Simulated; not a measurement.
# ScAl3 (Pm-3m): cost and accuracy of phonon frequencies

Which level is worth its cost for the vibrations of ScAl3 (Pm-3m)?

Calculated with an electronic-structure code; DFT PBEsol, scalar-relativistic, plane waves, PAW, in the first sound run; inputs show where later runs differ.

## 1. Set-up

The structure is cubic, space group Pm-3m (No. 221). The conventional cell has a = 4.088 Å, b = 4.088 Å, c = 4.088 Å, α = 90.00°, β = 90.00°, γ = 90.00°. Sc has 12 Al at 2.89 Å nearest. Nearest to Al lie 8 Al at 2.89 Å and 4 Sc at 2.89 Å. Farther neighbours are not listed.

## 2. Relaxation

Harmonic phonons are second derivatives at a point where the forces vanish, and they are wanted at zero stress, so atoms and cell are relaxed first.

input.yaml

```yaml
crystal:
  lattice:
    - [4.08780657, 0.0, 0.0]
    - [0.0, 4.08780657, 0.0]
    - [0.0, 0.0, 4.08780657]
  atoms:
    - { symbol: Sc, position: [0.0, 0.0, 0.0] }
    - { symbol: Al, position: [0.5, 0.0, 0.5] }
    - { symbol: Al, position: [0.0, 0.5, 0.5] }
    - { symbol: Al, position: [0.5, 0.5, 0.0] }
kpoints:
  mp_grid: { grid: [10, 10, 10] }
hamiltonian:
  xc: pbesol
scf:
  occupations: { method: gaussian, width: 0.1 }
output:
  forces: true
  stress: true
  eigenvalues: true
relax:
  adjacent_minimum: "off"
  f_tol: 0.005
  max_steps: 80
  cell: { stress_tol: 0.05 }
```

On the command line:

```sh
$ dft run input.yaml --threads 4 --pin off --max-ram 16384MiB --backend cpu --events-out ev --progress --plain --runs-dir out
```

Numbers of over 12 decimals in the logs are rounded to 6 here.

Output:

```text
Engine: dft, aarch64-unknown-linux-gnu
Pseudopotentials: kind: paw
Pseudopotential: Sc, paw, valence charge 11, recommended cutoff 420 eV (normal), Sc.paw
Pseudopotential: Al, paw, valence charge 3, recommended cutoff 420 eV (normal), Al.paw
Functional definition: PBEsol
  exchange = pbesol_x
  correlation = pbesol_c
Crystal: 4 atoms, lattice volume = 68.308 Å³
Basis set: ecut = 420 eV, 1357 PW (Γ), exchange–correlation on 60×60×60 points (8 copies of the dense FFT grid, shifted against one another)
Bands: 14, of which v1, the nominal top of the filled ones, is band 10 counted from 1 (9 counted from 0)
Symmetry: 48 space group operations
Space group: Pm-3m (ITA 221), of the structure as read, at distance tolerance 4.1e-5 Å
k-points: 56 of 1000
Non-local potential: Sc, projectors of the file, l = 0: 3, l = 1: 2, l = 2: 3, l = 3: 1
Non-local potential: Al, projectors of the file, l = 0: 2, l = 1: 2, l = 2: 1
PAW form: soft (Blöchl's): semilocal exchange-correlation on the pseudo side does not see the compensation charge
PAW frozen core: Sc, regenerated for the run's functional, and the local potential with it (the file was generated under x = pbe(κ = 0.804, μ = 0.219515), c = pbe(β = 0.066725))
PAW frozen core: Al, regenerated for the run's functional, and the local potential with it (the file was generated under x = pbe(κ = 0.804, μ = 0.219515), c = pbe(β = 0.066725))
PAW one-centre angular grid: Sc, 590 points (default); XC on 64 Gauss nodes
PAW one-centre angular grid: Al, 110 points (default); XC on 64 Gauss nodes
Initial density: superposition of atomic densities (neutral atoms: chi_scale 0, normalization atom), corrected by the library's trained network
Initial wavefunctions: pseudopotential atomic-orbital guess
Functional: x = pbesol(κ = 0.804, μ = 0.123457), c = pbesol(β = 0.046)
SCF iter   1: F=—  HF=-3686.910652 eV  |F-HF|=—  |Δ(HF+E_count)|=         —  Δρ=3.18e-3  dr2=1.88e-2  ethr=1.77e-3  ⟨swp⟩=5.4  Hψ=4572  notcnv=0
preconditioner: auto → Kerker (q_TF=auto, 2.223 Å⁻¹)  [metal: Δε(μ)=0.054 eV  Ē_g=5.559 eV  σ=0.100 eV  W_gap=0.28  n_scr=18 (ndim 8)  ℏωp=15.6 eV  f_vac=0.000  D(μ)=1.11/eV (n_scr^D=6)]
SCF iter   2: F=—  HF=-3686.906984 eV  |F-HF|=—  |Δ(HF+E_count)|=   3.67e-3  Δρ=1.96e-3  dr2=5.75e-3  ethr=9.38e-5  ⟨swp⟩=1.0  Hψ=1232  notcnv=0
SCF iter   3: F=—  HF=-3686.905276 eV  |F-HF|=—  |Δ(HF+E_count)|=   1.71e-3  Δρ=4.47e-4  dr2=3.09e-4  ethr=2.88e-5  ⟨swp⟩=2.6  Hψ=1295  notcnv=0
SCF iter   4: F=—  HF=-3686.905202 eV  |F-HF|=—  |Δ(HF+E_count)|=   7.48e-5  Δρ=1.13e-4  dr2=1.02e-5  ethr=1.55e-6  ⟨swp⟩=2.1  Hψ=1072  notcnv=0
SCF iter   5: F=—  HF=-3686.905279 eV  |F-HF|=—  |Δ(HF+E_count)|=   7.70e-5  Δρ=2.45e-5  dr2=2.62e-7  ethr=5.09e-8  ⟨swp⟩=2.2  Hψ=1102  notcnv=0
SCF iter   6: F=-3686.905279 eV  HF=-3686.905279 eV  |F-HF|=1.46e-9  |Δ(HF+E_count)|=   3.90e-9  Δρ=2.91e-6  dr2=4.76e-9  ethr=5.00e-10  ⟨swp⟩=4.9  Hψ=3138  notcnv=0
SCF 1 converged in 6 iterations: F = -3686.905279 eV  dr2 = 4.76e-9
  greatest PAW one-centre occupation: 0.998 electrons in one spin orbital (limit 2), on the Sc atom at site 0 (counted from 0), in its partial waves of l = 0
relax step   1: F+E_penalty+E_count = -3686.90527856 eV  Δ(F+E_penalty+E_count) = +0.000e0 eV  max|allowed force component| = 2.116e-30 eV/Å  Δτ_max = 0.0000 Å  P = -1.106 GPa  Ω = 68.308 Å³  (6 SCF iters, dr2 threshold 1.00e-7 eV, accepted)
Crystal: 4 atoms, lattice volume = 66.875 Å³
Initial density: handed on by an earlier stage of this run
Initial wavefunctions: those handed on with the density
iter 1 solved again at ethr=6.37e-6 eV; its pass at ethr=3.10e-3 eV (dr2=1.27e-3 eV) is discarded
SCF iter   1: F=—  HF=-3686.907480 eV  |F-HF|=—  |Δ(HF+E_count)|=         —  Δρ=8.80e-4  dr2=1.41e-3  ethr=6.37e-6  ⟨swp⟩=2.0  Hψ=5249  notcnv=0
preconditioner: auto → Kerker (q_TF=auto, 2.231 Å⁻¹)  [metal: Δε(μ)=0.042 eV  Ē_g=5.646 eV  σ=0.100 eV  W_gap=0.23  n_scr=18 (ndim 8)  ℏωp=15.7 eV  f_vac=0.000  D(μ)=1.06/eV (n_scr^D=6)]
SCF iter   2: F=—  HF=-3686.907153 eV  |F-HF|=—  |Δ(HF+E_count)|=   3.27e-4  Δρ=4.22e-4  dr2=2.71e-4  ethr=6.37e-6  ⟨swp⟩=2.1  Hψ=938  notcnv=0
SCF iter   3: F=—  HF=-3686.907114 eV  |F-HF|=—  |Δ(HF+E_count)|=   3.93e-5  Δρ=1.59e-4  dr2=3.61e-5  ethr=1.36e-6  ⟨swp⟩=2.1  Hψ=1076  notcnv=0
SCF iter   4: F=—  HF=-3686.907101 eV  |F-HF|=—  |Δ(HF+E_count)|=   1.31e-5  Δρ=3.49e-5  dr2=8.85e-7  ethr=1.80e-7  ⟨swp⟩=2.0  Hψ=1089  notcnv=0
SCF iter   5: F=-3686.907100 eV  HF=-3686.907100 eV  |F-HF|=2.14e-9  |Δ(HF+E_count)|=   3.58e-7  Δρ=4.28e-6  dr2=8.72e-9  ethr=2.00e-9  ⟨swp⟩=5.0  Hψ=3298  notcnv=0
SCF 2 converged in 5 iterations: F = -3686.907100 eV  dr2 = 8.72e-9
relax step   2: F+E_penalty+E_count = -3686.90710024 eV  Δ(F+E_penalty+E_count) = -1.822e-3 eV  max|allowed force component| = 2.362e-31 eV/Å  Δτ_max = 0.0000 Å  P = +0.834 GPa  Ω = 66.875 Å³  energy of the carried Pulay correction = +4.474e-4 eV  (5 SCF iters, dr2 threshold 4.00e-7 eV, accepted)
Crystal: 4 atoms, lattice volume = 67.484 Å³
iter 1 solved again at ethr=1.24e-6 eV; its pass at ethr=3.10e-3 eV (dr2=2.49e-4 eV) is discarded
SCF iter   1: F=—  HF=-3686.908459 eV  |F-HF|=—  |Δ(HF+E_count)|=         —  Δρ=3.77e-4  dr2=2.62e-4  ethr=1.24e-6  ⟨swp⟩=2.0  Hψ=5379  notcnv=0
preconditioner: auto → Kerker (q_TF=auto, 2.228 Å⁻¹)  [metal: Δε(μ)=0.036 eV  Ē_g=5.627 eV  σ=0.100 eV  W_gap=0.20  n_scr=18 (ndim 8)  ℏωp=15.7 eV  f_vac=0.000  D(μ)=1.12/eV (n_scr^D=6)]
SCF iter   2: F=—  HF=-3686.908474 eV  |F-HF|=—  |Δ(HF+E_count)|=   1.51e-5  Δρ=1.80e-4  dr2=4.88e-5  ethr=1.24e-6  ⟨swp⟩=2.1  Hψ=936  notcnv=0
SCF iter   3: F=—  HF=-3686.908453 eV  |F-HF|=—  |Δ(HF+E_count)|=   2.09e-5  Δρ=7.21e-5  dr2=7.94e-6  ethr=2.44e-7  ⟨swp⟩=2.2  Hψ=1089  notcnv=0
SCF iter   4: F=-3686.908450 eV  HF=-3686.908450 eV  |F-HF|=1.45e-7  |Δ(HF+E_count)|=   2.76e-6  Δρ=1.73e-5  dr2=2.30e-7  ethr=2.00e-9  ⟨swp⟩=2.8  Hψ=2800  notcnv=0
SCF 3 converged in 4 iterations: F = -3686.908450 eV  dr2 = 2.30e-7
relax step   3: F+E_penalty+E_count = -3686.90844989 eV  Δ(F+E_penalty+E_count) = -1.350e-3 eV  max|allowed force component| = 2.876e-31 eV/Å  Δτ_max = 0.0000 Å  P = -0.016 GPa  Ω = 67.484 Å³  energy of the carried Pulay correction = +2.563e-4 eV  (4 SCF iters, dr2 threshold 4.00e-7 eV, accepted)
Initial wavefunctions: pseudopotential atomic-orbital guess (no wavefunctions were taken with the density)
iter 1 solved again at ethr=2.18e-8 eV; its pass at ethr=3.10e-3 eV (dr2=4.35e-6 eV) is discarded
SCF iter   1: F=—  HF=-3686.908123 eV  |F-HF|=—  |Δ(HF+E_count)|=         —  Δρ=2.07e-5  dr2=2.49e-7  ethr=2.18e-8  ⟨swp⟩=2.8  Hψ=6562  notcnv=0
preconditioner: auto → Kerker (q_TF=auto, 2.228 Å⁻¹)  [metal: Δε(μ)=0.037 eV  Ē_g=5.622 eV  σ=0.100 eV  W_gap=0.20  n_scr=18 (ndim 8)  ℏωp=15.7 eV  f_vac=0.000  D(μ)=1.12/eV (n_scr^D=6)]
SCF iter   2: F=—  HF=-3686.908199 eV  |F-HF|=—  |Δ(HF+E_count)|=   7.67e-5  Δρ=1.08e-5  dr2=6.05e-8  ethr=1.24e-9  ⟨swp⟩=2.3  Hψ=1163  notcnv=0
SCF iter   3: F=—  HF=-3686.908199 eV  |F-HF|=—  |Δ(HF+E_count)|=   1.04e-8  Δρ=4.16e-6  dr2=1.18e-8  ethr=3.03e-10  ⟨swp⟩=1.0  Hψ=784  notcnv=0
SCF iter   4: F=—  HF=-3686.908199 eV  |F-HF|=—  |Δ(HF+E_count)|=   3.75e-9  Δρ=5.53e-7  dr2=1.02e-10  ethr=5.88e-11  ⟨swp⟩=2.6  Hψ=1203  notcnv=0
SCF iter   5: F=-3686.908199 eV  HF=-3686.908199 eV  |F-HF|=9.09e-13  |Δ(HF+E_count)|=  1.14e-11  Δρ=4.82e-8  dr2=6.48e-13  ethr=1.00e-12  ⟨swp⟩=4.0  Hψ=2414  notcnv=0
SCF 4 converged in 5 iterations: F = -3686.908199 eV  dr2 = 6.48e-13
relax step   4: F+E_penalty+E_count = -3686.90819919 eV  Δ(F+E_penalty+E_count) = +2.507e-4 eV  max|allowed force component| = 3.451e-31 eV/Å  Δτ_max = 0.0000 Å  P = -0.022 GPa  Ω = 67.484 Å³  stress off target by 2.15e-2 GPa  SCF on the basis re-selected at this cell (its energy is not comparable with the rows above)  (5 SCF iters)
basis re-selected at this cell: Δ(F+E_penalty+E_count) = +2.507e-4 eV, ΔP = -0.005 GPa vs the last step (what re-selecting the basis moved, of the pressure what is left beyond the Pulay correction that the steps carried, after the strain that the cell walked since its last selection, with what the two solves' SCF thresholds leave and, on support functions, any second-order correction that the steps lacked; it is no m [...]
SCF converged after 5 iterations
Free energy (F): -3686.908199 eV
Harris-Foulkes:  -3686.908199 eV  (|F-HF|=9.09e-13)
Internal energy: -3686.902623 eV  (E = F + TS)
E sigma→0 (E₀):  -3686.905411 eV
Entropy (-TS):   -0.005577 eV (-1.394 meV/atom)
Fermi energy:    9.316938 eV
--- Per-component energies (eV) ---
  E_band       = -122.594883
  E_kinetic    = 333.959854
  E_local      = -1002.811835  (includes V_loc(G=0)·N_el)
  E_nonlocal   = 116.246516
  E_hartree    = 388.420448
  E_xc         = -223.413695
  E_vxc        = -218.524624  (∫ρ·V_xc dr)
  E_paw        = -2297.291496  (= ΣΔE_a)
  E_vpaw       = -128.305685  (= ΣTr[D̂ρ^β])
  E_aug_tail   = 0.000001  (compensation charges beyond the density's cutoff)
  E_ewald      = -1002.198858
  E_core_change = 0.186442  (= ΣΔE_core)
  E_smearing   = -0.005577  (= −TS)
  E_closure    = -0.000000  (closes the sum)
  Σ components = -3686.908199   (vs F -3686.908199, Δ=0.00e0)
--- Forces (eV/Å), atoms counted from 1 ---
  atom   1  Sc     0.00000000     0.00000000    -0.00000000
  atom   2  Al     0.00000000     0.00000000    -0.00000000
  atom   3  Al    -0.00000000     0.00000000     0.00000000
  atom   4  Al    -0.00000000     0.00000000     0.00000000
  max |Σ_I F_I| component: 5.26e-31 eV/Å
--- Stress (GPa, compression-positive) ---
       -0.021506      -0.000000      -0.000000
       -0.000000      -0.021506      -0.000000
       -0.000000      -0.000000      -0.021506
  P = ⅓ Tr σ = -0.0215 GPa (-0.215 kbar)
--- Band table (eV; the first three rows and the last of 56) ---
  k-point 0: bands = [... 6 lower, 6.6660, 7.4959, 7.4959, 7.4959, 10.5238, 10.6105, 10.6105, 10.6105]
  k-point 1: bands = [... 6 lower, 6.7383, 7.5060, 7.5060, 8.0106, 10.5565, 10.5565, 10.6401, 10.9164]
  k-point 2: bands = [... 6 lower, 6.9483, 7.5302, 7.5302, 8.6373, 10.4441, 10.4441, 10.7207, 11.7285]
  k-point 55: bands = [... 6 lower, 4.4960, 4.7893, 6.3474, 6.3474, 6.3474, 10.2510, 11.9423, 11.9423]
--- Relaxed structure (3 steps of the walk, 3 accepted, 1 SCFs on fresh bases) ---
  F+E_penalty+E_count = -3686.90819919 eV   max|allowed force component| = 3.451e-31 eV/Å   (the final SCF, on the basis selected at the relaxed cell)
  cell:  # Å, volume = 67.4837 Å³
    - [4.071299, 0, 0]
    - [0, 4.071299, 0]
    - [0, 0, 4.071299]
  atoms:
    - { symbol: Sc, position: [0, 0, 0] }
    - { symbol: Al, position: [0.5, 0, 0.5] }
    - { symbol: Al, position: [0, 0.5, 0.5] }
    - { symbol: Al, position: [0.5, 0.5, 0] }
```

The job ended after 3.3 s (4 threads of Arm Neoverse V2, shared host; peak memory 0.39 GiB; 12 s of CPU time).

Step by step:

```
step  energy less that of the first step (eV)  largest force component (eV/Å)  pressure (GPa)  volume (Å³)
   1                                   0.0000                          0.0000           -1.11        68.31
   2                                  -0.0018                          0.0000            0.83        66.88
   3                                  -0.0032                          0.0000           -0.02        67.48
  4*                                  -0.0029                          0.0000           -0.02        67.48
```

Relaxation steps marked * repeat the geometry before them on a plane-wave basis chosen anew for their cell, so energy and pressure can jump there.

Forces are held to the 48 operations that the run works with; a distortion that breaks them can't arise in this run.

```csv
"conventional cell, symmetrised",before,after,change
a (Å),4.088,4.071,-0.4 %
b (Å),4.088,4.071,-0.4 %
c (Å),4.088,4.071,-0.4 %
volume (Å³/atom),17.08,16.87,-1.2 %
```

The relaxed structure:

```xyz
4
Lattice="4.0713 0.0000 0.0000 0.0000 4.0713 0.0000 0.0000 0.0000 4.0713" Properties=species:S:1:pos:R:3 pbc="T T T"
Sc    0.0000    0.0000    0.0000
Al    2.0356    0.0000    2.0356
Al    0.0000    2.0356    2.0356
Al    2.0356    2.0356    0.0000
```

Numbers from this step:

| Item | Value |
| --- | --- |
| pressure | -0.02151 GPa |
| volume per atom | 16.87 Å³ |
| gap on the k-mesh | 0 eV |

In this step the volume went from 17.08 to 16.87 Å³/atom.

## 3. Tight relaxation

Phonons need a cell at rest on their own settings, so the relaxation is repeated with tight tolerances on forces and stress on the k mesh and occupations of the first response run.

input.yaml

```yaml
crystal:
  lattice:
    - [4.0712985958, 0.0, 0.0]
    - [0.0, 4.0712985958, 0.0]
    - [0.0, 0.0, 4.0712985958]
  atoms:
    - { symbol: Sc, position: [0.0, 0.0, 0.0] }
    - { symbol: Al, position: [0.5, 0.0, 0.5] }
    - { symbol: Al, position: [0.0, 0.5, 0.5] }
    - { symbol: Al, position: [0.5, 0.5, 0.0] }
kpoints:
  mp_grid: { grid: [12, 12, 12] }
hamiltonian:
  xc: pbesol
scf:
  occupations: { method: methfessel_paxton, width: 0.2 }
output:
  forces: true
  stress: true
  eigenvalues: true
relax:
  adjacent_minimum: "off"
  f_tol: 0.001
  max_steps: 60
  cell: { stress_tol: 0.01 }
```

Output:

```text
[...]
Crystal: 4 atoms, lattice volume = 67.484 Å³
Basis set: ecut = 420 eV, 1357 PW (Γ), exchange–correlation on 60×60×60 points (8 copies of the dense FFT grid, shifted against one another)
Bands: 14, of which v1, the nominal top of the filled ones, is band 10 counted from 1 (9 counted from 0)
Symmetry: 48 space group operations
[...]
k-points: 84 of 1728
[...]
k-point 83: bands = [... 6 lower, 4.4942, 4.7885, 6.3449, 6.3449, 6.3449, 10.2479, 11.9392, 11.9392]
--- Relaxed structure (2 steps of the walk, 2 accepted, 1 SCFs on fresh bases) ---
[...]
cell:  # Å, volume = 67.4988 Å³
    - [4.071601, 0, 0]
    - [0, 4.071601, 0.0]
    - [0, 0.0, 4.071601]
  atoms:
    - { symbol: Sc, position: [0, 0, 0] }
    - { symbol: Al, position: [0.5, 0, 0.5] }
    - { symbol: Al, position: [0, 0.5, 0.5] }
    - { symbol: Al, position: [0.5, 0.5, 0] }
[key lines of the parts left out:]
SCF converged after 5 iterations
Free energy (F): -3686.906490 eV
Fermi energy:    9.316841 eV
P = ⅓ Tr σ = -0.0080 GPa (-0.080 kbar)
```

It took 3.7 s on 4 threads; peak memory 0.4 GiB.

Little changed from the start: no atom moved by 0.005 Å and no cell edge by 0.1 %.

Numbers from this step:

- pressure: -0.008018 GPa

The forces vanish by symmetry and the pressure is -0.008 GPa, within the tolerances set. The cell now holds 16.87 Å³/atom.

## 4. Phonons at this level, cutoff 420 eV, level PBEsol, PAW

Phonons at the base level, against which the other rungs are read.

input.yaml, the sections that differ from step 3:

```yaml
crystal:
  lattice:
    - [4.0716013589, 0.0, 0.0]
    - [0.0, 4.0716013589, 0.0]
    - [0.0, 0.0, 4.0716013589]
  atoms:
    - { symbol: Sc, position: [0.0, 0.0, 0.0] }
    - { symbol: Al, position: [0.5, 0.0, 0.5] }
    - { symbol: Al, position: [0.0, 0.5, 0.5] }
    - { symbol: Al, position: [0.5, 0.5, 0.0] }
output:
  eigenvalues: true
phonons:
  method: dfpt
# kpoints, hamiltonian, scf: as in step 3
# relax: removed
```

Output:

```text
zone centre: on kpoints.mp_grid the ground state, and the responses unless they are solved on pairs of k-points, stand on 343 of the mesh's 1728 k-points, reduced under 8 symmetry operations, with k and −k counted as one. Each operation leaves every solved displacement unchanged or reverses it
[...]
Crystal: 4 atoms, lattice volume = 67.499 Å³
Basis set: ecut = 420 eV, 1357 PW (Γ), exchange–correlation on 60×60×60 points (8 copies of the dense FFT grid, shifted against one another)
Bands: 14, of which v1, the nominal top of the filled ones, is band 10 counted from 1 (9 counted from 0)
Symmetry: 48 space group operations
k-points: 343 of 1728 (irreducible under 8 space group operations)
[...]
SCF iter   1: F=—  HF=-3686.912023 eV  |F-HF|=—  |Δ(HF+E_count)|=         —  Δρ=3.13e-3  dr2=1.86e-2  ethr=1.77e-3  ⟨swp⟩=5.1  Hψ=27376  notcnv=0
[...]
SCF iter   8: F=-3686.906490 eV  HF=-3686.906490 eV  |F-HF|=9.09e-13  |Δ(HF+E_count)|=  1.82e-12  S|Δr|=    0.00e0  Δρ=4.96e-8  dr2=1.27e-12  ethr=1.00e-12  ⟨swp⟩=4.9  Hψ=17596  notcnv=0
SCF 1 converged in 8 iterations: F = -3686.906490 eV  dr2 = 1.27e-12
[...]
DFPT response loops at Γ: preconditioner auto → Kerker (q_TF=auto, 2.228 Å⁻¹) (partly filled bands, converged f_vac=0.000); β = 1.00, the filter's whole step (`scf.mixing.beta` (0.50) is not read by the response loops under this deck's `scf.mixing.preconditioner`; to damp them name `kerker` or `kerker_dos`, under which they read `scf.mixing.beta`, and type it under 1.00, their step now; both keys bind the ground state too); Broyden in place of MSR1
SCF converged after 8 iterations
[...]
Free energy (F): -3686.906490 eV
[...]
Internal energy: -3686.906527 eV  (E = F + TS)
E sigma→0 (E₀):  -3686.906500 eV
Entropy (-TS):   0.000036 eV (0.009 meV/atom)
Fermi energy:    9.316841 eV
[...]
--- Band table (eV; the first three rows and the last of 343) ---
  k-point 0: bands = [... 6 lower, 6.6636, 7.4939, 7.4939, 7.4939, 10.5215, 10.6077, 10.6077, 10.6077]
  k-point 1: bands = [... 6 lower, 6.7139, 7.5011, 7.5011, 7.9008, 10.5692, 10.5692, 10.6285, 10.8015]
  k-point 2: bands = [... 6 lower, 6.8616, 7.5195, 7.5195, 8.4264, 10.4797, 10.4797, 10.6867, 11.4537]
  k-point 342: bands = [... 6 lower, 4.4942, 4.7885, 6.3449, 6.3449, 6.3449, 10.2479, 11.9392, 11.9392]
--- Phonons (Γ-DFPT): 3 representative perturbations + reference, on 343 of 1728 k-points (Σ response iterations 9) ---
  k mesh reduced under 8 symmetry operations, with k and −k counted as one. Each operation leaves every solved displacement unchanged or reverses it
  ASR residual: 2.509e-5 → 0.000e0 eV/Å²; symmetrization residual: 4.447e-6 eV/Å²
  ASR residual per site (eV/Å²): 2.51e-5 2.33e-5 2.33e-5 2.33e-5
  Γ frequencies (cm⁻¹): 0.00 0.00 0.00 243.54 243.54 243.54 259.37 259.37 259.37 337.94 337.94 337.94
  non-analytic LO–TO correction: not included (Born effective charges unavailable; polar crystals: no LO–TO splitting at Γ)
```

The job ended after 26 s (4 threads; peak memory 1.3 GiB).

In the SCF lines HF is the Harris–Foulkes energy and dr2 the Hartree energy of the density residual, in eV; the loop may stop once dr2 is under the threshold and the program's other checks hold. Hψ counts applications of the Hamiltonian.

This step gave:

* sum-rule residual before enforcement: 2.51e-5 eV/Å²
* point group: m-3m
* highest optical mode at the zone centre (no LO-TO term): 337.9 cm⁻¹
* lowest optical zone-centre mode: 243.5 cm⁻¹

Patterns of degenerate modes are one choice out of their space. The modes at Γ (shares of kinetic energy by element, %):

```
mode  frequency (cm⁻¹)  symmetry  Sc %  Al %
   1               0.0  acoustic    36    64
   2               0.0  acoustic    36    64
   3               0.0  acoustic    36    64
   4             243.5       T1u    25    75
   5             243.5       T1u    25    75
   6             243.5       T1u    25    75
   7             259.4       T2u     0   100
   8             259.4       T2u     0   100
   9             259.4       T2u     0   100
  10             337.9       T1u    39    61
  11             337.9       T1u    39    61
  12             337.9       T1u    39    61
```

Displacements in mode 6 (243.5 cm⁻¹), the largest set to 1:
```
Sc1  0.00 -0.02 -0.46
Al2  0.00  0.05 -0.12
Al3  0.00 -0.01 -0.12
Al4  0.00 -0.01  1.00
```

Displacements in mode 12 (337.9 cm⁻¹), the largest set to 1:
```
Sc1  0.00  0.08  0.92
Al2  0.00  0.04 -1.00
Al3  0.00 -0.09 -1.00
Al4  0.00 -0.09  0.46
```

Acoustic zeros apart, the lowest mode solved is real, 244 cm⁻¹.

(Part 1 of 3 ends here.)

[Logs are printed without paths, hosts, clocks, repeated set-up lines and the standing remarks that a program may print on its own settings, such as how far it seeks lower states.]

[Hosts, paths, dates, database ids (printed as entryN), source tags and the programs' standing remarks are cut or masked in the printed files.]
